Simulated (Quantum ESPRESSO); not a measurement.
**SiC (Moissanite 3C): band edges against volume**

How do the gap and the masses of SiC (Moissanite 3C) follow its volume? The cell was relaxed beforehand at this level; its volume lies 0.1 % under that of the starting entry.

Program: Quantum ESPRESSO 7.5. Level of theory: DFT PBEsol, scalar-relativistic, plane waves, GBRV ultrasoft pseudopotentials. Results are calculated unless marked as measured.

Most raw output is cut from this account.

## 1. The starting structure

The structure is cubic, space group F-43m (No. 216). Conventional cell: a = 4.356 Å, b = 4.356 Å, c = 4.356 Å, α = 90.00°, β = 90.00°, γ = 90.00°. Nearest to Si lie 4 C at 1.89 Å. Nearest to C lie 4 Si at 1.89 Å. Farther neighbours are not listed.

## 2. Ground state

The ground state of the cell from which the strained cells are made.

scf.in reads:

```
&CONTROL
  calculation = 'scf'
  prefix      = 'x'
  outdir      = './tmp'
  pseudo_dir  = './pseudo'
  tprnfor     = .true.
  tstress     = .true.
/
&SYSTEM
  ibrav       = 0
  nat         = 2
  ntyp        = 2
  ecutwfc     = 45.0
  ecutrho     = 270.0
  occupations = 'fixed'
  nbnd        = 6
/
&ELECTRONS
  conv_thr         = 1.0d-12
  mixing_beta      = 0.7
  electron_maxstep = 100
/
ATOMIC_SPECIES
 Si     28.0850  Si.upf
 C      12.0110  C.upf
CELL_PARAMETERS angstrom
     0.000000000    2.178215265    2.178215265
     2.178215265    0.000000000    2.178215265
     2.178215265    2.178215265    0.000000000
ATOMIC_POSITIONS crystal
 Si     0.000000000   0.000000000   0.000000000
 C      0.750000000   0.750000000   0.750000000
K_POINTS automatic
 8 8 8 0 0 0
```

The run is started by

```console
$ OMP_NUM_THREADS=1 mpirun -n 3 pw.x -nk 3 -in scf.in > scf.out
```

Elapsed: 3.1 s, on 3 MPI ranks of Intel Xeon at 2.80GHz (Skylake/Cascade Lake), shared host; peak memory 0.08 GiB; 8.6 s of CPU time.

This step gave:

| Item | Value |
| --- | --- |
| free energy | -286.7238 eV |
| energy per atom | -143.3619 eV |
| volume per atom | 10.33 Å³ |
| pressure | 0 GPa |
| gap on the ground-state mesh | 1.243 eV |

At this level the gap is 1.24 eV on the k-mesh of the self-consistent run, which can miss the band edges.

## 3. Cell, V/V0 = 1

The unstrained member of the series.

Changes to scf.in since step 2:

```diff
@@ -14,7 +14,8 @@
   ecutrho     = 270.0
-  occupations = 'fixed'
-  nbnd        = 6
+  occupations = 'smearing'
+  smearing    = 'gaussian'
+  degauss     = 0.001
 /
 &ELECTRONS
-  conv_thr         = 1.0d-12
+  conv_thr         = 1.0d-10
   mixing_beta      = 0.7
```

Run time: 3 s. Hardware: 3 MPI ranks; peak memory 0.08 GiB.

The pressure is 0.00 GPa.

The run ends at a pressure of 0.00 GPa.

## 4. Band edges, V/V0 = 1

The curvature is taken from levels at small steps around each extremum, in 13 directions and at two step lengths.

bands.in reads:

```
&CONTROL
  verbosity = 'high'
  calculation = 'bands'
  prefix      = 'x'
  outdir      = './tmp'
  pseudo_dir  = './pseudo'
/
&SYSTEM
  nbnd = 12
  ibrav       = 0
  nat         = 2
  ntyp        = 2
  ecutwfc     = 45.0
  ecutrho     = 270.0
  occupations = 'smearing'
  smearing    = 'gaussian'
  degauss     = 0.001
/
&ELECTRONS
  diago_full_acc = .true.
  diago_thr_init = 1.0d-9
  conv_thr         = 1.0d-10
  mixing_beta      = 0.7
  electron_maxstep = 100
/
ATOMIC_SPECIES
 Si     28.0850  Si.upf
 C      12.0110  C.upf
CELL_PARAMETERS angstrom
     0.000000000    2.178215265    2.178215265
     2.178215265    0.000000000    2.178215265
     2.178215265    2.178215265    0.000000000
ATOMIC_POSITIONS crystal
 Si     0.000000000   0.000000000   0.000000000
 C      0.750000000   0.750000000   0.750000000
K_POINTS crystal
 106
   0.000000000 -0.500000000 -0.500000000 1
   0.000000000 -0.486133051 -0.486133051 1
   0.013866949 -0.500000000 -0.486133051 1
   0.013866949 -0.486133051 -0.500000000 1
   0.009805414 -0.490194586 -0.480389173 1
  -0.009805414 -0.490194586 -0.500000000 1
   0.009805414 -0.480389173 -0.490194586 1
  -0.009805414 -0.500000000 -0.490194586 1
      [... 98 more points cut here ...]
```

The run is started by

```console
$ OMP_NUM_THREADS=1 mpirun -n 3 pw.x -nk 3 -in bands.in > bands.out
```

Run time: 4.1 s. Hardware: 3 MPI ranks; peak memory 0.08 GiB.

Principal masses from central differences at 0.008 and 0.03 1/Å; none where several bands meet, where no mass tensor could be fitted or where the gap at the point is too small for a parabola; 0.04 and 0.08 1/Å away from Γ, extrapolated to zero step, since the plane-wave count jumps with k. Band extrema:

```
      band  point  k1   k2   k3  valleys in the zone  degeneracy  E - E_VBM (eV)  direct gap there (eV)  m1 (m_e)  m2 (m_e)  m3 (m_e)  DOS mass of one valley (m_e)  conductivity mass (m_e)  non-parabolicity (1/eV)
conduction      X   0  0.5  0.5                    3           1           1.243                  4.458     0.223     0.223     0.671                         0.322                    0.286                        -
   valence      Γ   0    0    0                    1           3               0                  6.201         -         -         -                             -                        -                        -
```

The gap is 1.243 eV. Spin–orbit coupling, left out, would remix the top valence bands.

## 5. Cell, V/V0 = 0.98

The volume is imposed; shape and ions relax where symmetry leaves them free.

The cell differs from the one that the last finished run ended in (a 3.080 → 3.060 Å, b 3.080 → 3.060 Å, c 3.080 → 3.060 Å).

Changes to scf.in since step 3:

```diff
@@ -27,5 +27,5 @@
 CELL_PARAMETERS angstrom
-     0.000000000    2.178215265    2.178215265
-     2.178215265    0.000000000    2.178215265
-     2.178215265    2.178215265    0.000000000
+     0.000000000    2.163595930    2.163595930
+     2.163595930    0.000000000    2.163595930
+     2.163595930    2.163595930    0.000000000
 ATOMIC_POSITIONS crystal
```

The run is started by

```console
$ OMP_NUM_THREADS=1 mpirun -n 3 pw.x -nk 3 -in scf.in > scf.out
```

It took 2.6 s on 3 MPI ranks; peak memory 0.16 GiB; 7.1 s of CPU time.

The pressure is 4.66 GPa.

The run ends at a pressure of 4.66 GPa.

## 6. Band edges, V/V0 = 0.98

bands.in reads:

```
&CONTROL
  verbosity = 'high'
  calculation = 'bands'
  prefix      = 'x'
  outdir      = './tmp'
  pseudo_dir  = './pseudo'
/
&SYSTEM
  nbnd = 12
  ibrav       = 0
  nat         = 2
  ntyp        = 2
  ecutwfc     = 45.0
  ecutrho     = 270.0
  occupations = 'smearing'
  smearing    = 'gaussian'
  degauss     = 0.001
/
&ELECTRONS
  diago_full_acc = .true.
  diago_thr_init = 1.0d-9
  conv_thr         = 1.0d-10
  mixing_beta      = 0.7
  electron_maxstep = 100
/
ATOMIC_SPECIES
 Si     28.0850  Si.upf
 C      12.0110  C.upf
CELL_PARAMETERS angstrom
     0.000000000    2.163595930    2.163595930
     2.163595930    0.000000000    2.163595930
     2.163595930    2.163595930    0.000000000
ATOMIC_POSITIONS crystal
 Si     0.000000000   0.000000000   0.000000000
 C      0.750000000   0.750000000   0.750000000
K_POINTS crystal
 106
   0.000000000  0.500000000  0.500000000 1
   0.000000000  0.513773879  0.513773879 1
   0.013773879  0.500000000  0.513773879 1
   0.013773879  0.513773879  0.500000000 1
   0.009739604  0.509739604  0.519479207 1
  -0.009739604  0.509739604  0.500000000 1
   0.009739604  0.519479207  0.509739604 1
  -0.009739604  0.500000000  0.509739604 1
      [... 98 more points cut here ...]
```

The run is started by

```console
$ OMP_NUM_THREADS=1 mpirun -n 3 pw.x -nk 3 -in bands.in > bands.out
```

Wall time 4.7 s (3 MPI ranks); peak memory 0.16 GiB.

Principal masses from central differences at 0.008 and 0.03 1/Å; none where several bands meet, where no mass tensor could be fitted or where the gap at the point is too small for a parabola; 0.04 and 0.08 1/Å away from Γ, extrapolated to zero step, since the plane-wave count jumps with k. Band extrema:

```
      band  point  k1   k2   k3  valleys in the zone  degeneracy  E - E_VBM (eV)  direct gap there (eV)  m1 (m_e)  m2 (m_e)  m3 (m_e)  DOS mass of one valley (m_e)  conductivity mass (m_e)  non-parabolicity (1/eV)
conduction      X   0  0.5  0.5                    3           1           1.225                  4.479     0.221     0.221     0.665                         0.319                    0.284                        -
   valence      Γ   0    0    0                    1           3               0                  6.436         -         -         -                             -                        -                        -
```

The gap is 1.225 eV, -18 meV against the first member of the series.

## 7. Cell, V/V0 = 1.02

The cell differs from the one that the last finished run ended in (a 3.060 → 3.101 Å, b 3.060 → 3.101 Å, c 3.060 → 3.101 Å).

Changes to scf.in since step 5:

```diff
@@ -27,5 +27,5 @@
 CELL_PARAMETERS angstrom
-     0.000000000    2.163595930    2.163595930
-     2.163595930    0.000000000    2.163595930
-     2.163595930    2.163595930    0.000000000
+     0.000000000    2.192640952    2.192640952
+     2.192640952    0.000000000    2.192640952
+     2.192640952    2.192640952    0.000000000
 ATOMIC_POSITIONS crystal
```

The run is started by

```console
$ OMP_NUM_THREADS=1 mpirun -n 3 pw.x -nk 3 -in scf.in > scf.out
```

Wall time 2.8 s (3 MPI ranks); peak memory 0.17 GiB.

The pressure is -4.23 GPa.

The run ends at a pressure of -4.23 GPa.

## 8. Band edges, V/V0 = 1.02

bands.in reads:

```
&CONTROL
  verbosity = 'high'
  calculation = 'bands'
  prefix      = 'x'
  outdir      = './tmp'
  pseudo_dir  = './pseudo'
/
&SYSTEM
  nbnd = 12
  ibrav       = 0
  nat         = 2
  ntyp        = 2
  ecutwfc     = 45.0
  ecutrho     = 270.0
  occupations = 'smearing'
  smearing    = 'gaussian'
  degauss     = 0.001
/
&ELECTRONS
  diago_full_acc = .true.
  diago_thr_init = 1.0d-9
  conv_thr         = 1.0d-10
  mixing_beta      = 0.7
  electron_maxstep = 100
/
ATOMIC_SPECIES
 Si     28.0850  Si.upf
 C      12.0110  C.upf
CELL_PARAMETERS angstrom
     0.000000000    2.192640952    2.192640952
     2.192640952    0.000000000    2.192640952
     2.192640952    2.192640952    0.000000000
ATOMIC_POSITIONS crystal
 Si     0.000000000   0.000000000   0.000000000
 C      0.750000000   0.750000000   0.750000000
K_POINTS crystal
 106
   0.000000000  0.500000000  0.500000000 1
   0.000000000  0.513958786  0.513958786 1
   0.013958786  0.500000000  0.513958786 1
   0.013958786  0.513958786  0.500000000 1
   0.009870352  0.509870352  0.519740704 1
  -0.009870352  0.509870352  0.500000000 1
   0.009870352  0.519740704  0.509870352 1
  -0.009870352  0.500000000  0.509870352 1
      [... 98 more points cut here ...]
```

The run is started by

```console
$ OMP_NUM_THREADS=1 mpirun -n 3 pw.x -nk 3 -in bands.in > bands.out
```

Elapsed: 4.7 s, on 3 MPI ranks; peak memory 0.17 GiB; 13 s of CPU time.

Principal masses from central differences at 0.008 and 0.03 1/Å; none where several bands meet, where no mass tensor could be fitted or where the gap at the point is too small for a parabola; 0.04 and 0.08 1/Å away from Γ, extrapolated to zero step, since the plane-wave count jumps with k. Band extrema:

```
      band  point  k1   k2   k3  valleys in the zone  degeneracy  E - E_VBM (eV)  direct gap there (eV)  m1 (m_e)  m2 (m_e)  m3 (m_e)  DOS mass of one valley (m_e)  conductivity mass (m_e)  non-parabolicity (1/eV)
conduction      X   0  0.5  0.5                    3           1            1.26                  4.437     0.224     0.224     0.677                         0.324                    0.288                        -
   valence      Γ   0    0    0                    1           3               0                  5.972         -         -         -                             -                        -                        -
```

The gap is 1.260 eV, +17 meV against the first member of the series.

## 9. Cell, V/V0 = 0.96

The cell differs from the one that the last finished run ended in (a 3.101 → 3.039 Å, b 3.101 → 3.039 Å, c 3.101 → 3.039 Å).

Changes to scf.in since step 7:

```diff
@@ -27,5 +27,5 @@
 CELL_PARAMETERS angstrom
-     0.000000000    2.192640952    2.192640952
-     2.192640952    0.000000000    2.192640952
-     2.192640952    2.192640952    0.000000000
+     0.000000000    2.148776315    2.148776315
+     2.148776315    0.000000000    2.148776315
+     2.148776315    2.148776315    0.000000000
 ATOMIC_POSITIONS crystal
```

The run is started by

```console
$ OMP_NUM_THREADS=1 mpirun -n 3 pw.x -nk 3 -in scf.in > scf.out
```

The job ended after 3.2 s (3 MPI ranks; peak memory 0.17 GiB).

The pressure is 9.80 GPa.

The run ends at a pressure of 9.80 GPa.

## 10. Band edges, V/V0 = 0.96

bands.in reads:

```
&CONTROL
  verbosity = 'high'
  calculation = 'bands'
  prefix      = 'x'
  outdir      = './tmp'
  pseudo_dir  = './pseudo'
/
&SYSTEM
  nbnd = 12
  ibrav       = 0
  nat         = 2
  ntyp        = 2
  ecutwfc     = 45.0
  ecutrho     = 270.0
  occupations = 'smearing'
  smearing    = 'gaussian'
  degauss     = 0.001
/
&ELECTRONS
  diago_full_acc = .true.
  diago_thr_init = 1.0d-9
  conv_thr         = 1.0d-10
  mixing_beta      = 0.7
  electron_maxstep = 100
/
ATOMIC_SPECIES
 Si     28.0850  Si.upf
 C      12.0110  C.upf
CELL_PARAMETERS angstrom
     0.000000000    2.148776315    2.148776315
     2.148776315    0.000000000    2.148776315
     2.148776315    2.148776315    0.000000000
ATOMIC_POSITIONS crystal
 Si     0.000000000   0.000000000   0.000000000
 C      0.750000000   0.750000000   0.750000000
K_POINTS crystal
 106
   0.000000000  0.500000000  0.500000000 1
   0.000000000  0.513679535  0.513679535 1
   0.013679535  0.500000000  0.513679535 1
   0.013679535  0.513679535  0.500000000 1
   0.009672892  0.509672892  0.519345784 1
  -0.009672892  0.509672892  0.500000000 1
   0.009672892  0.519345784  0.509672892 1
  -0.009672892  0.500000000  0.509672892 1
      [... 98 more points cut here ...]
```

The run is started by

```console
$ OMP_NUM_THREADS=1 mpirun -n 3 pw.x -nk 3 -in bands.in > bands.out
```

Run time: 4.6 s. Hardware: 3 MPI ranks; peak memory 0.17 GiB; 13 s of CPU time.

Principal masses from central differences at 0.008 and 0.03 1/Å; none where several bands meet, where no mass tensor could be fitted or where the gap at the point is too small for a parabola; 0.04 and 0.08 1/Å away from Γ, extrapolated to zero step, since the plane-wave count jumps with k. Band extrema:

```
      band  point  k1   k2   k3  valleys in the zone  degeneracy  E - E_VBM (eV)  direct gap there (eV)  m1 (m_e)  m2 (m_e)  m3 (m_e)  DOS mass of one valley (m_e)  conductivity mass (m_e)  non-parabolicity (1/eV)
conduction      X   0  0.5  0.5                    3           1           1.205                    4.5      0.22      0.22     0.659                         0.317                    0.282                        -
   valence      Γ   0    0    0                    1           3               0                  6.676         -         -         -                             -                        -                        -
```

The gap is 1.205 eV, -38 meV against the first member of the series.

## 11. Cell, V/V0 = 1.04

The cell differs from the one that the last finished run ended in (a 3.039 → 3.121 Å, b 3.039 → 3.121 Å, c 3.039 → 3.121 Å).

Changes to scf.in since step 9:

```diff
@@ -27,5 +27,5 @@
 CELL_PARAMETERS angstrom
-     0.000000000    2.148776315    2.148776315
-     2.148776315    0.000000000    2.148776315
-     2.148776315    2.148776315    0.000000000
+     0.000000000    2.206879279    2.206879279
+     2.206879279    0.000000000    2.206879279
+     2.206879279    2.206879279    0.000000000
 ATOMIC_POSITIONS crystal
```

The run is started by

```console
$ OMP_NUM_THREADS=1 mpirun -n 3 pw.x -nk 3 -in scf.in > scf.out
```

Run time: 3 s. Hardware: 3 MPI ranks; peak memory 0.17 GiB; 8.2 s of CPU time.

The pressure is -8.06 GPa.

The run ends at a pressure of -8.06 GPa.

## 12. Band edges, V/V0 = 1.04

bands.in reads:

```
&CONTROL
  verbosity = 'high'
  calculation = 'bands'
  prefix      = 'x'
  outdir      = './tmp'
  pseudo_dir  = './pseudo'
/
&SYSTEM
  nbnd = 12
  ibrav       = 0
  nat         = 2
  ntyp        = 2
  ecutwfc     = 45.0
  ecutrho     = 270.0
  occupations = 'smearing'
  smearing    = 'gaussian'
  degauss     = 0.001
/
&ELECTRONS
  diago_full_acc = .true.
  diago_thr_init = 1.0d-9
  conv_thr         = 1.0d-10
  mixing_beta      = 0.7
  electron_maxstep = 100
/
ATOMIC_SPECIES
 Si     28.0850  Si.upf
 C      12.0110  C.upf
CELL_PARAMETERS angstrom
     0.000000000    2.206879279    2.206879279
     2.206879279    0.000000000    2.206879279
     2.206879279    2.206879279    0.000000000
ATOMIC_POSITIONS crystal
 Si     0.000000000   0.000000000   0.000000000
 C      0.750000000   0.750000000   0.750000000
K_POINTS crystal
 106
   0.000000000  0.500000000  0.500000000 1
   0.000000000  0.514049430  0.514049430 1
   0.014049430  0.500000000  0.514049430 1
   0.014049430  0.514049430  0.500000000 1
   0.009934447  0.509934447  0.519868894 1
  -0.009934447  0.509934447  0.500000000 1
   0.009934447  0.519868894  0.509934447 1
  -0.009934447  0.500000000  0.509934447 1
      [... 98 more points cut here ...]
```

The run is started by

```console
$ OMP_NUM_THREADS=1 mpirun -n 3 pw.x -nk 3 -in bands.in > bands.out
```

Run time: 6.3 s. Hardware: 3 MPI ranks; peak memory 0.17 GiB; 18 s of CPU time.

Principal masses from central differences at 0.008 and 0.03 1/Å; none where several bands meet, where no mass tensor could be fitted or where the gap at the point is too small for a parabola; 0.04 and 0.08 1/Å away from Γ, extrapolated to zero step, since the plane-wave count jumps with k. Band extrema:

```
      band  point  k1   k2   k3  valleys in the zone  degeneracy  E - E_VBM (eV)  direct gap there (eV)  m1 (m_e)  m2 (m_e)  m3 (m_e)  DOS mass of one valley (m_e)  conductivity mass (m_e)  non-parabolicity (1/eV)
conduction      X   0  0.5  0.5                    3           1           1.277                  4.415     0.226     0.226     0.684                         0.326                    0.291                        -
   valence      Γ   0    0    0                    1           3               0                  5.748         -         -         -                             -                        -                        -
```

The gap is 1.277 eV, +34 meV against the first member of the series.

## 13. Cell, V/V0 = 0.94

The cell differs from the one that the last finished run ended in (a 3.121 → 3.018 Å, b 3.121 → 3.018 Å, c 3.121 → 3.018 Å).

Changes to scf.in since step 11:

```diff
@@ -27,5 +27,5 @@
 CELL_PARAMETERS angstrom
-     0.000000000    2.206879279    2.206879279
-     2.206879279    0.000000000    2.206879279
-     2.206879279    2.206879279    0.000000000
+     0.000000000    2.133749415    2.133749415
+     2.133749415    0.000000000    2.133749415
+     2.133749415    2.133749415    0.000000000
 ATOMIC_POSITIONS crystal
```

The run is started by

```console
$ OMP_NUM_THREADS=1 mpirun -n 3 pw.x -nk 3 -in scf.in > scf.out
```

It took 3.4 s on 3 MPI ranks; peak memory 0.17 GiB.

The pressure is 15.47 GPa.

The run ends at a pressure of 15.47 GPa.

[end of part 1 of 2]

[Launcher and loader lines and one remark on files are left out of these logs.]

[Logs are printed without paths, hosts, clocks, repeated set-up lines and the standing remarks that a program may print on its own settings, such as how far it seeks lower states.]

[Hosts, paths, dates, database ids (printed as entryN), source tags and the programs' standing remarks are cut or masked in the printed files.]
